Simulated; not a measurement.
# The substitutional impurity Ge_B in BP (F-43m) at charge 0, part 2 of 2

One charge state (0) of a substitutional impurity in BP (F-43m), run in a cell of 54 host atoms with 1 B taken out and 1 Ge put in.

Plane-wave PAW DFT, r2SCAN; relaxation and single points of a defect supercell.

So far: The structure; Geometry, r2SCAN.

**3. Levels and charges at this geometry**

Level of this step: plane-wave PAW DFT, r2SCAN; single point of a neutral defect supercell on the structure relaxed with r2SCAN; PAW set soft_1.

This run also reports how far each state near the gap is spread, and the spin density at the nuclei.

The input, q0_M1.point/input.yaml:

```yaml
crystal:
  checkpoint: "../q0_M1.relax.run"
  host: checkpoint
basis:
  ecutwfc: 500
  xc_grid: 2
hamiltonian:
  xc: r2scan
  pseudopotentials: { kind: paw, paw: { folder: soft_1 } }
kpoints:
  mp_grid: { grid: [2, 2, 2], shift: [0.5, 0.5, 0.5] }
magnetization:
  spin_polarized: true
  initial_magnetization: 1
  spin_locking: { lock_magnetization: hard }
scf:
  occupations: { method: fixed }
  max_iter: 60
output:
  forces: true
  eigenvalues: true
  charged_corrections:
    epsilon: 9.31
    static_epsilon: 9.42
    defect_position: [0.666667, 0.333333, 0.666667]
  eigenstates: { localisation: true }
  populations: true
  efg: {}
checkpoint:
  read: "../q0_M1.relax.run"
  write: "../q0_M1.point.run"
  compress: false
  write_wavefunctions: false
  write_every: 100000
```

Run with:

```bash
$ dft run input.yaml --threads 4 --pin off --max-ram 7536MiB --backend cpu --events-out ev --progress --plain --runs-dir out
```

Numbers of over 12 decimals in the logs are rounded to 6 here.

The log of the run:

```text
[...]
crystal.checkpoint: the structure is that of <dir>, a `relax` run, at its step 5: its result, under r2scan at a charge of 0 e; 54 atoms read, 0 with a starting moment; crystal.structure_sha256 for this input is
[...]
Crystal: 54 atoms, lattice volume = 630.129 Å³
Basis set: ecut = 500 eV, 16049 PW (Γ), exchange–correlation on 144×144×144 points (8 copies of the dense FFT grid, shifted against one another)
Bands: 168, of which v1, the nominal top of the filled ones, is band 114 counted from 1 (113 counted from 0)
Symmetry: 1 space group operations
[...]
k-points: 4 of 8 (time reversal used)
[...]
Stability of the state it starts from, as read at its close in the collinear treatment: not read, because the mixer in use, unlike msr1, does not test its closes by its own steps (another_mixer); its run was given moments
Starting moments: Σ|m| = 1 μB on 54 of 54 sites; this step starts from the density that it was given
[...]
SCF iter   1: F=—  HF=-28893.365484 eV  |F-HF|=—  |Δ(HF+E_count)|=         —  Δρ=2.70e-7 (↑2.69e-7 ↓2.70e-7)  dr2=1.48e-9  dr2_τ=1.10e-11  dr2_m=6.49e-12  M=1.000 μB ∫|m|=1.022 μB  β_m=1.20  ethr=2.07e-12  ⟨swp⟩=3.1  Hψ=3179  notcnv=0
[...]
SCF iter   2: F=-28893.365484 eV  HF=-28893.365484 eV  |F-HF|=3.93e-10  |Δ(HF+E_count)|=  3.60e-10  Δρ=2.05e-7 (↑2.05e-7 ↓2.05e-7)  dr2=9.16e-10  dr2_τ=6.07e-12  dr2_m=1.13e-13  M=1.000 μB ∫|m|=1.022 μB  ethr=1.00e-12  ⟨swp⟩=1.2  Hψ=1378  notcnv=0
SCF 1 converged in 2 iterations: F = -28893.365484 eV  dr2 = 9.16e-10
[...]
this state was not tested for a lower state beside it, because the mixer in use, unlike msr1, does not test its closes by its own steps (another_mixer; see scf.mixing.algorithm and scf.lower_state_search)
SCF converged after 2 iterations
Magnetization: 1.0000 μB (114.0000 up, 113.0000 down)
Absolute magnetization: 1.0187 μB (∫|ρ↑−ρ↓|, with the PAW one-centre terms)
[...]
Per-site moments (μB) at R_I (Å): [(0.00511338, 0.808487), (0.00508982, 0.798247), (0.00524656, 0.808764), [... 51 left out ...]
Free energy (F): -28893.365484 eV
[...]
Internal energy: -28893.365484 eV  (E = F + TS)
E sigma→0 (E₀):  -28893.365484 eV
Fermi energy:    11.032031 (↑ 11.032031, ↓ 9.263920) eV
[...]
--- Forces (eV/Å), atoms counted from 1 ---
  atom   1  B      0.00227004    -0.00006188     0.00089284
  atom   2  P     -0.00159864    -0.00284096    -0.00162427
  [... 2 atoms left out ...]
  atom   5  B     -0.00050414     0.00030768    -0.00126881
  [... 3 atoms left out ...]
  atom   9  B      0.00199984    -0.00045325    -0.00259520
  [... 12 atoms left out ...]
  atom  22  P     -0.00344481    -0.00203684     0.00107122
  [... 1 atom left out ...]
  atom  24  P     -0.00493165    -0.00373678     0.00301910
  [... 3 atoms left out ...]
  atom  28  P     -0.00183297     0.00163501     0.00244824
  atom  29  B      0.00075612     0.00147161    -0.00090859
  [... 10 atoms left out ...]
  atom  40  P     -0.00146323    -0.00267545     0.00101816
  atom  41  B      0.00012510     0.00127660    -0.00257030
  [... 3 atoms left out ...]
  atom  45  B      0.00069966     0.00122597    -0.00053778
  [... 1 atom left out ...]
  atom  47  Ge     0.00596643     0.00511072    -0.00336709
  [... 7 atoms left out ...]
  max |Σ_I F_I| component: 2.94e-3 eV/Å
--- PAW observables at the nuclei: V_zz in 10²¹ V/m², potentials from the cell's mean, atoms counted from 1 ---
  [... 8 lines on atoms farther from the defect left out ...]
  atom   5  B  V_zz =    -0.189994   η = 0.7740   by run symmetry: allowed
            electrostatic potential = -326.205752 V   contact ρ = 485.097001 e/Å³   contact ρ_s (e/Å³): all electrons +0.080128, valence +0.074102
  [... 6 lines on atoms farther from the defect left out ...]
  atom   9  B  V_zz =    -0.190653   η = 0.7724   by run symmetry: allowed
[...]
atom  22  P  V_zz =    +2.815028   η = 0.0009   by run symmetry: allowed
[...]
atom  24  P  V_zz =    +2.550743   η = 0.1133   by run symmetry: allowed
[...]
atom  28  P  V_zz =    +2.548008   η = 0.1146   by run symmetry: allowed
[...]
atom  29  B  V_zz =    +0.146564   η = 0.6267   by run symmetry: allowed
[...]
atom  40  P  V_zz =    +2.549724   η = 0.1130   by run symmetry: allowed
[...]
atom  41  B  V_zz =    +0.146398   η = 0.6283   by run symmetry: allowed
[...]
atom  45  B  V_zz =    +0.146750   η = 0.6287   by run symmetry: allowed
[...]
atom  47  Ge V_zz =    +0.562538   η = 0.0403   by run symmetry: allowed
[...]
--- Band table (eV; the first three rows and the last of 8) ---
[...]
[... further k-points left out ...]
--- Löwdin populations: 54 sites ---
  site symbol       q [e]    m [muB]
     0      B      3.6441     0.0144
     1      P      4.2843     0.0153
  [... 2 atoms left out ...]
     4      B      3.6551     0.0125
  [... 3 atoms left out ...]
     8      B      3.6550     0.0125
  [... 12 atoms left out ...]
    21      P      4.3883     0.0294
  [... 1 atom left out ...]
    23      P      4.3867     0.0320
  [... 3 atoms left out ...]
    27      P      4.3867     0.0320
    28      B      3.6551     0.0149
  [... 10 atoms left out ...]
    39      P      4.3866     0.0320
    40      B      3.6550     0.0149
  [... 3 atoms left out ...]
    44      B      3.6550     0.0149
  [... 1 atom left out ...]
    46     Ge     13.8542     0.0432
  [... 7 atoms left out ...]
  spilling = 0.008692 (of n_electrons = 227.000000)
```

Run time: 55 s. Hardware: 4 threads of Arm Neoverse V1, shared host; peak memory 3.1 GiB.

States next to the filling edge at the first k-point, on the run's own zero (eigenstates.tsv). The participation number counts the atoms that a state is spread over, of 54; bands count from 0.

```
spin  band  energy (eV)  occupation  participation  largest share on  share
down   107        7.970        1.00           43.1               B15   0.05
down   108        8.323        1.00           48.2               P40   0.04
down   109        8.324        1.00           48.2               P24   0.04
down   110        8.498        1.00           53.0              Ge47   0.03
down   111        9.263        1.00           52.8                B5   0.03
down   112        9.264        1.00           52.8               B37   0.03
down   113       11.101        0.00           47.4              Ge47   0.04
down   114       11.281        0.00           52.5              Ge47   0.03
down   115       11.282        0.00           52.6              Ge47   0.03
down   116       11.586        0.00           50.2               P24   0.03
down   117       11.587        0.00           50.2               P28   0.03
  up   108        8.308        1.00           48.5               P40   0.04
  up   109        8.309        1.00           48.5               P24   0.03
  up   110        8.473        1.00           53.1              Ge47   0.03
  up   111        9.249        1.00           52.8                B5   0.03
  up   112        9.250        1.00           52.8               B37   0.03
  up   113       11.007        1.00           45.7              Ge47   0.05
  up   114       11.237        0.00           52.2              Ge47   0.03
  up   115       11.237        0.00           52.2              Ge47   0.03
  up   116       11.544        0.00           49.9               P24   0.03
  up   117       11.544        0.00           49.9               P28   0.03
  up   118       11.556        0.00           47.8              Ge47   0.05
```

Under r2SCAN at the first k-point of a 2×2×2 shifted mesh, the highest filled state is spin up, spread over 46 of 54 atoms, and the lowest empty one, 0.09 eV above it, is spin down, spread over 47 of 54 atoms.

Löwdin populations of the atoms near the centre, and their excess over far atoms of the same element, which can also hold differences between inequivalent host sites (the log counts sites from 0):

```
atom  distance from the centre (Å)  electrons  excess
Ge47                          0.01     13.854       -
 P22                          2.19      4.388   0.096
 P40                          2.19      4.387   0.095
 P24                          2.20      4.387   0.095
 P28                          2.20      4.387   0.095
 B41                          3.24      3.655   0.014
 B45                          3.24      3.655   0.014
  B5                          3.24      3.655   0.014
```

The atoms' spheres hold 0.28 of the 1 μB, none over 0.02 μB.

Isotropic hyperfine couplings from the contact spin densities (Fermi contact term with core polarisation, no dipolar part), the largest:

```
atom  isotope  distance from the centre (Å)  contact spin density (e/Å³)  A (MHz)
Ge47     73Ge                          0.01                         3.87    -89.6
 P48      31P                          5.89                        0.268     72.0
 P16      31P                          4.94                        0.178     47.6
 P32      31P                          4.94                        0.177     47.6
  P2      31P                          4.94                        0.177     47.6
 P40      31P                          2.19                        0.163     43.8
 P24      31P                          2.20                        0.163     43.8
 P28      31P                          2.20                        0.163     43.7
 P22      31P                          2.19                        0.153     41.1
 P12      31P                          3.77                        0.142     38.2
```

From the caveats of place-levels on the r2SCAN run of this state at a 2×2×2 shifted mesh, each cut to its opening words:

- charge 0 (1 μB): flagged: stability check not made

**4. Outcome**

```json
{"charge": "0", "total moment": "1.00 μB, locked in the input", "energy gained in the first finished relaxation of this state as set up": "4.90 eV, from the randomly displaced start", "largest displacement from the ideal sites": "0.23 Å", "neighbours of Ge47": "P 2.19, P 2.19, P 2.19, P 2.20, B 3.24, B 3.24, B 3.24, B 3.24, B 3.24, B 3.25, B 3.25, B 3.25, B 3.25, B 3.25 Å", "move of Ge47 off its site": "0.00 Å", "highest filled state at the first k-point": "spin up, spread over 46 of 54 atoms", "lowest empty state at the first k-point": "0.09 eV above it, spin down, spread over 47 of 54 atoms"}
```

At charge 0 the cell relaxes by 4.90 eV from its start (a figure that depends in part on that start) in its first finished relaxation; after the last one (r2SCAN) atoms stand up to 0.23 Å from the ideal sites; at the first k-point the highest filled state is spread over 46 of 54 atoms and the lowest empty one lies 0.09 eV above it. place-levels (r2SCAN) holds charge 0 at 1 μB, and puts (+1/0) at 1.34 eV and (0/−1) at 1.44 eV (with band filling) above the valence top, with a gap of 1.41 eV. The energy fell by 4.898 eV from the randomly displaced start; against the sites as typed, P28 ends farthest off, by 0.23 Å, once the mean shift is taken out. Under r2SCAN the spin or a carrier reads as spread out; as far as it is, those hyperfine couplings shrink as the cell grows and aren't those of a centre alone. Limits: r2SCAN makes the gap too small and tends to spread out bound carriers.

[Logs are printed without paths, hosts, clocks, repeated set-up lines and the standing remarks that a program may print on its own settings, such as how far it seeks lower states.]

[Hosts, paths, dates, database ids (printed as entryN), source tags and the programs' standing remarks are cut or masked in the printed files.]

[A defect's name tells the site on which it was built; relaxed atoms can leave that site.]

[For some hosts the program warned that the k-mesh of the response run may be too coarse for force constants and the static dielectric constant; such warnings are not shown here.]
